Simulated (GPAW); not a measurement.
# Ba2HN: optical spectrum from first principles

Aim: the dielectric function of Ba2HN, and the optical constants that follow from it.

Method: DFT, LDA, plane-wave PAW (GPAW data sets), scalar-relativistic, RPA, optical limit, in GPAW 26.7.0.

## (1) Starting point

The structure is trigonal, space group R-3m (No. 166). Conventional cell: a = 4.026 Å, b = 4.026 Å, c = 20.493 Å, α = 90.00°, β = 90.00°, γ = 120.00°. Nearest to Ba lie 3 N at 2.77 Å and 3 H at 3.01 Å. Nearest to N lie 6 Ba at 2.77 Å. H has 6 Ba at 3.01 Å nearest. Farther neighbours and most contacts between anions are not listed.

Coordinates:

```cif
data_structure
_symmetry_space_group_name_H-M 'P 1'
_symmetry_Int_Tables_number 1
_cell_length_a 7.2156
_cell_length_b 7.2156
_cell_length_c 7.2156
_cell_angle_alpha 32.398
_cell_angle_beta 32.398
_cell_angle_gamma 32.398
_cell_volume 95.89
loop_
_atom_site_label
_atom_site_type_symbol
_atom_site_fract_x
_atom_site_fract_y
_atom_site_fract_z
_atom_site_occupancy
Ba1 Ba 0.75996 0.75996 0.75996 1
Ba2 Ba 0.24004 0.24004 0.24004 1
N3 N 0.50000 0.50000 0.50000 1
H4 H 0.00000 0.00000 0.00000 1
```

## (2) Ground state

The self-consistent density comes first; it also tells whether there is a gap, which decides the occupations and the need for a Drude term.

This step: DFT, LDA, plane-wave PAW (GPAW data sets), scalar-relativistic, ground state (GPAW 26.7.0).

gs.py reads:

```python
from ase import Atoms
from ase.dft.bandgap import bandgap
from gpaw import GPAW, PW, FermiDirac

atoms = Atoms(['Ba', 'Ba', 'N', 'H'],
              cell=[[2.01300000, 1.16220609, 6.83100000],
                    [-2.01300000, 1.16220609, 6.83100000],
                    [0.00000000, -2.32441218, 6.83100000]],
              scaled_positions=[[0.75996000, 0.75996000, 0.75996000],
                                [0.24004000, 0.24004000, 0.24004000],
                                [0.50000000, 0.50000000, 0.50000000],
                                [0.00000000, 0.00000000, 0.00000000]],
              pbc=[True, True, True])
atoms.calc = GPAW(mode=PW(500), xc='LDA', kpts={'size': (7, 7, 7), 'gamma': True},
                  occupations=FermiDirac(0.05), maxiter=150, txt='gs.txt')
print('energy (eV)', atoms.get_potential_energy())
print('Fermi level (eV)', atoms.calc.get_fermi_level())
print('valence electrons', atoms.calc.get_number_of_electrons())
print('gap (eV)', bandgap(atoms.calc, output=None)[0])
print('direct gap (eV)', bandgap(atoms.calc, direct=True, output=None)[0])
atoms.calc.write('gs.gpw')
```

The run is started by

```bash
> OMP_NUM_THREADS=1 python gs.py
```

Numbers of over 12 decimals in the logs are rounded to 6 here.

What it wrote:

```text
__  _  _
 | _ |_)|_||  |
 |__||  | ||/\| - 26.7.0

Versions:
  Python: 3.12.14
  ASE:    3.29.0
  Numpy:  2.5.5
  Scipy:  1.18.1
  Libxc:  7.0.0

Input parameters:
  mode=PW(ecut=500.0),
  kpts=MonkhorstPack(size=(7, 7, 7), gamma=True),
  maxiter=150,
  occupations=Occupations(name='fermi-dirac', width=0.05, fixmagmom=False),
  xc=XC(name='LDA')

Diagonalizing LCAO Hamiltonian
Converting LCAO to pw mode

       Ba

       N

       Ba

       H

Atoms  # Å, Bohr magnetons
|   | symbol |         x |         y |         z |    initial magnetic moments |
| 0 |     Ba |  0.000000 | -0.000000 | 15.573860 | ( 0.0000,  0.0000,  0.0000) |
| 1 |     Ba | -0.000000 |  0.000000 |  4.919140 | ( 0.0000,  0.0000,  0.0000) |
| 2 |      N |  0.000000 |  0.000000 | 10.246500 | ( 0.0000,  0.0000,  0.0000) |
| 3 |      H |  0.000000 |  0.000000 |  0.000000 | ( 0.0000,  0.0000,  0.0000) |

Unit cell  # Å
| periodic |         x |         y |        z |  lengths |    angles |
|      yes |  2.013000 |  1.162206 | 6.831000 | 7.215639 | 32.398359 |
|      yes | -2.013000 |  1.162206 | 6.831000 | 7.215639 | 32.398359 |
|      yes |  0.000000 | -2.324412 | 6.831000 | 7.215639 | 32.398359 |

Number of symmetries: 4
Symmetry operations  # r_c * U_cc + t_c -> r_c
|   | kind |            matrix            |
| 0 |  E   |  1, 0, 0,  0, 1, 0,  0, 0, 1 |
| 1 |  σ   |  0, 1, 0,  1, 0, 0,  0, 0, 1 |
| 2 |  C2  |  0,-1, 0, -1, 0, 0,  0, 0,-1 |
| 3 |  i   | -1, 0, 0,  0,-1, 0,  0, 0,-1 |

BZ-sampling:
  Number of BZ points: 343
  Number of IBZ points: 100

  Monkhorst-Pack size: [7, 7, 7]
  Monkhorst-Pack shift: [0, 0, 0]

K-points  # in reciprocal-cell coordinates
|     |                                coordinates |     weight |
|   0 | (  0.00000000,   0.00000000,   0.00000000) | 0.00291545 |
|   1 | (  0.00000000,   0.00000000,   0.14285714) | 0.00583090 |
|   2 | (  0.00000000,   0.00000000,   0.28571429) | 0.00583090 |
|   3 | (  0.00000000,   0.00000000,   0.42857143) | 0.00583090 |
|   4 | (  0.14285714,  -0.14285714,   0.00000000) | 0.00583090 |
|   5 | (  0.14285714,  -0.14285714,   0.14285714) | 0.01166181 |
|   6 | (  0.14285714,  -0.14285714,   0.28571429) | 0.01166181 |
|   7 | (  0.14285714,  -0.14285714,   0.42857143) | 0.01166181 |
|   8 | (  0.14285714,   0.00000000,  -0.42857143) | 0.01166181 |
|   9 | (  0.14285714,   0.00000000,  -0.28571429) | 0.01166181 |
| ... |                                            |            |
|  99 | (  0.42857143,   0.42857143,   0.42857143) | 0.00583090 |

Plane wave coefficients: 2464
Cutoff: 500.0 eV

Spin-components: 1 (collinear spins)
Bands:           15
Projectors:      20
Spin-degeneracy: 2
Datatype:        complex128

Parallelization:
  kpt:    1
  domain: 1
  band:   1

Density:
  Valence electrons: 26.0
  Components: 1
  Grid points: [40 40 40]
  Charge: 0.0  # |e|

Potential:
  Grid points: [40 40 40]

species:
  Ba:
    name:    Barium
    id:
    Z:       56.0
    valence: 10
    core:    46
    charge:  0.0  # [|e|]
    compensation charges:
      type: gauss
      rc: 0.37  # [Å]
      lmax: 2
    cutoffs:
      filter: 2.06  # [Å]
      core: 2.33  # [Å]
    projectors
    | kind |    occ | energy [eV] | rcut [Å] |
    |   5s |  2.000 |     -33.774 |    1.164 |
    |   6s |  2.000 |      -3.346 |    1.164 |
    |   5p |  6.000 |     -18.813 |    1.164 |
    |    p |        |       0.000 |    1.164 |
    |    d |        |       0.000 |    1.164 |
    |    d |        |      27.211 |    1.164 |

    Using partial waves for Ba as LCAO basis

  N:
    name:    Nitrogen
    id:
    Z:       7.0
    valence: 5
    core:    2
    charge:  0.0  # [|e|]
    compensation charges:
      type: gauss
      rc: 0.18  # [Å]
      lmax: 2
    cutoffs:
      filter: 1.11  # [Å]
      core: 0.96  # [Å]
    projectors
    | kind |    occ | energy [eV] | rcut [Å] |
    |   2s |  2.000 |     -18.420 |    0.603 |
    |   2p |  3.000 |      -7.237 |    0.529 |
    |    s |        |       8.791 |    0.603 |
    |    p |        |      19.974 |    0.529 |
    |    d |        |       0.000 |    0.577 |

    Using partial waves for N as LCAO basis

  H:
    name:    Hydrogen
    id:
    Z:       1.0
    valence: 1
    core:    0
    charge:  0.0  # [|e|]
    compensation charges:
      type: gauss
      rc: 0.15  # [Å]
      lmax: 2
    cutoffs:
      filter: 0.85  # [Å]
      core: 0.53  # [Å]
    projectors
    | kind |    occ | energy [eV] | rcut [Å] |
    |   1s |  1.000 |      -6.353 |    0.476 |
    |    s |        |      20.858 |    0.476 |
    |    p |        |       0.000 |    0.476 |

    Using partial waves for H as LCAO basis

Reference energy: -443698.550507  # eV

eigensolver:
  PPCG
  Converge bands: occupied
  niter=2

density mixing:
  MSR1-Mixer
  Pratt-step length: 0.05
  Maximum mixing coefficient: 0.75
  Old densities: 10
  SVD Regularization: 0.005
  Good broyden scale: 1.0
  Trust region scale: 1.0
  Backstep threshold: 4.0
  History deletion threshold: 6.0
  Fourier metric: weight=20.0, sigma=0.015

occupation numbers:
  Fermi-Dirac:
    width: 0.0500  # eV

poisson solver:
  ecut: 4000.0  # eV

xc functional:
  name: None

convergence criteria:
- Maximum [total energy] change in last 3 cyles: 0.0005 eV / valence electron
- Maximum integral of absolute [dens]ity change: 0.0001 electrons / valence electron
- Maximum integral of absolute [eigenst]ate change: 4e-08 eV^2 / valence electron
maximum number of iterations: 150

SCF iterations
|iter     |      energy | eigst |  dens |
|iter:   1||  -22.360626 | -0.07 |       |
|iter:   2||  -21.150929 | -1.21 | -0.82 |
|iter:   3||  -18.905468 | -0.26 | -0.88 |
|iter:   4||  -18.779236 | -1.35 | -1.27 |
|iter:   5||  -18.735127 | -2.54 | -1.52 |
|iter:   6||  -18.736163 | -2.88 | -2.12 |
|iter:   7||  -18.735455c| -3.22 | -2.54 |
|iter:   8||  -18.735389c| -4.57 | -2.98 |
|iter:   9||  -18.735395c| -5.31 | -3.59 |
|iter:  10||  -18.735391c| -6.12 | -3.85 |
|iter:  11||  -18.735391c| -7.05 | -4.49c|
|iter:  12||  -18.735391c| -7.56c| -5.01c|

Converged in 12 steps
SCF loop duration: 178.365 s (14.864 s/step)
Energy contributions relative to reference atoms: (reference = -443698.550507)

Energy contributions:
  Kinetic:           9.818573
  Coulomb:          -4.855410
  Zero:             -0.184209
  External:          0.000000
  Xc:              -23.514344
  Entropy:          -0.000004
  Spinorbit:         0.000000
  ----------------------------
  Free energy:     -18.735393
  Extrapolated:    -18.735391

dipole moment: (0.000000, 0.000000, -10.096815)  # |e|*Ang

Fermi level: 6.845
Eigenvalues  # (at kpt = [0.000, 0.000, 0.000])
| band index |      eig [eV] | occ [0-2] |
|          0 |       -20.639 |     2.000 |
|        ... |               |           |
|          5 |        -5.307 |     2.000 |
|          6 |        -5.266 |     2.000 |
|          7 |        -5.266 |     2.000 |
|          8 |        -3.588 |     2.000 |
|          9 |         3.452 |     2.000 |
|         10 |         4.739 |     2.000 |
|         11 |         5.645 |     2.000 |
|         12 |         5.645 |     2.000 |
|         13 |         9.523 |     0.000 |
|         14 |         9.567 |     0.000 |

Gap: 1.074 eV
Transition (v -> c):
  (s=0, k=26, n=12, [0.29, -0.14, -0.43]) -> (s=0, k=96, n=13, [0.43, 0.43, 0.00])
Direct/indirect transitions are different
Direct gap: 1.250 eV
Transition at: (s=0, k=95, n=12, [0.43, 0.43, -0.14])

--- standard output ---
energy (eV) -18.735391
Fermi level (eV) 6.845293
valence electrons 26.0
gap (eV) 1.074267
direct gap (eV) 1.250041
```

Elapsed: 3.1 min, on 1 thread of Arm Neoverse V2, shared host; peak memory 0.31 GiB.

This step gave:

| Quantity | Value |
| --- | --- |
| energy | -18.74 eV |
| Fermi energy | 6.845 eV |
| gap on the k-mesh | 1.074 eV |
| direct gap on the mesh | 1.250 eV |
| electrons | 26 |

There is a gap, 1.07 eV on this mesh (points off the mesh can give less), so no carriers' term is needed.

## (3) Coarser mesh, 4×4×4

A change of the response mesh tests the sum over the zone.

This step: DFT, LDA, plane-wave PAW (GPAW data sets), scalar-relativistic, bands at fixed density (GPAW 26.7.0).

nscf.py reads:

```python
from ase.dft.bandgap import bandgap
from gpaw import GPAW, FermiDirac

calc = GPAW('gs.gpw').fixed_density(kpts={'size': (4, 4, 4), 'gamma': True}, nbands=65, convergence={'bands': 59},
                                    occupations=FermiDirac(0.001), txt='nscf.txt')
print('gap (eV)', bandgap(calc, output=None)[0])
print('direct gap (eV)', bandgap(calc, direct=True, output=None)[0])
print('top band over the Fermi level (eV)', min(calc.get_eigenvalues(kpt=k)[58] for k in range(len(calc.get_ibz_k_points()))) - calc.get_fermi_level())
calc.write('full.gpw', mode='all')
```

The run is started by

```bash
> OMP_NUM_THREADS=1 python nscf.py
```

What it wrote:

```text
Diagonalizing LCAO Hamiltonian
Converting LCAO to pw mode
convergence criteria:
- Maximum integral of absolute [eigenst]ate change: 4e-08 eV^2 / valence electron
maximum number of iterations: 150

SCF iterations
|iter     |      energy | eigst |  dens |
|iter:   1||             | +3.76 |       |
|iter:   2||             | +2.52 |       |
|iter:   3||             | +1.44 |       |
|iter:   4||             | +0.02 |       |
|iter:   5||             | -1.04 |       |
|iter:   6||             | -2.07 |       |
|iter:   7||             | -2.80 |       |
|iter:   8||             | -3.69 |       |
|iter:   9||             | -4.36 |       |
|iter:  10||             | -5.24 |       |
|iter:  11||             | -5.90 |       |
|iter:  12||             | -6.67 |       |
|iter:  13||             | -7.08 |       |
|iter:  14||             | -7.38 |       |
|iter:  15||             | -7.64c|       |
SCF steps: 15
  __  _  _
 | _ |_)|_||  |
 |__||  | ||/\| - 26.7.0

Versions:
  Python: 3.12.14
  ASE:    3.29.0
  Numpy:  2.5.5
  Scipy:  1.18.1
  Libxc:  7.0.0

Input parameters:
  mode=PW(ecut=500.0),
  convergence={'bands': 59},
  gpts=array([40, 40, 40]),
  kpts=MonkhorstPack(size=(4, 4, 4), gamma=True),
  maxiter=150,
  nbands=65,
  occupations=Occupations(name='fermi-dirac', width=0.001, fixmagmom=False),
  parallel={},
  xc=XC(name='LDA')

--- standard output ---
gap (eV) 0.921930
direct gap (eV) 1.276211
top band over the Fermi level (eV) 27.483426
```

Run time: 3.1 min. Hardware: 1 thread; peak memory 0.3 GiB.

This step gave:

| Quantity | Value |
| --- | --- |
| gap on the k-mesh | 0.9219 eV |
| direct gap on the mesh | 1.276 eV |

(Part 1 of 2 ends here.)

[Machine, clock and banner lines and Python warnings are left out of the logs.]

[Logs are printed without paths, hosts, clocks, repeated set-up lines and the standing remarks that a program may print on its own settings, such as how far it seeks lower states.]

[Hosts, paths, dates, database ids (printed as entryN), source tags and the programs' standing remarks are cut or masked in the printed files.]
